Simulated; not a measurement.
```
PbO2 (PbO2, Fm-3m): phonons and vibrational spectra
1.0
     0.00000    2.66445    2.66445
     2.66445    0.00000    2.66445
     2.66445    2.66445    0.00000
Pb O
1 2
Direct
  0.00000 0.00000 0.00000
  0.25000 0.25000 0.25000
  0.75000 0.75000 0.75000
# method: DFT PBEsol, scalar-relativistic, plane waves, PAW; PAW set soft_1
# program: unnamed code
# settings of one run: cutoff 420 eV, 16×16×16 k-mesh, 4×4×4 q-mesh, Methfessel-Paxton occupations, smearing width 0.2 eV, PAW set soft 1
# cost: 5 runs, 13 min in all on 4 threads of Arm Neoverse V1, shared host (the runs of this entry)
# notes: The database entry behind the starting cell lists a pressure of 16.0 GPa. The program’s warnings: phonon interpolation lacks quadrupole term and vibrations at or below zero. With no gap, or one that is small against the smearing, the frequencies hang on the k mesh and the smearing, most of all near Kohn anomalies. Spin-orbit coupling is left out, which can matter for the heavy elements here. The PAW files were made for PBE and serve the other functionals too. These are harmonic frequencies at zero temperature: anharmonic shifts, linewidths and thermal expansion are left out.
# space group after relaxation (within 0.01 Å): Fm-3m
# volume per atom: 12.6 Å³
# electronic character: no gap on this mesh
# highest optical mode at the zone centre (no LO-TO term): 432 cm⁻¹
# lowest optical zone-centre mode: 264 cm⁻¹
# lowest mode on the q mesh (acoustic modes at Γ apart): -229 cm⁻¹
# highest frequency on the path or at a solved wavevector: 539 cm⁻¹
# imaginary modes on the 4×4×4 q mesh: yes
```

[Logs are printed without paths, hosts, clocks, repeated set-up lines and the standing remarks that a program may print on its own settings, such as how far it seeks lower states.]

[Hosts, paths, dates, database ids (printed as entryN), source tags and the programs' standing remarks are cut or masked in the printed files.]
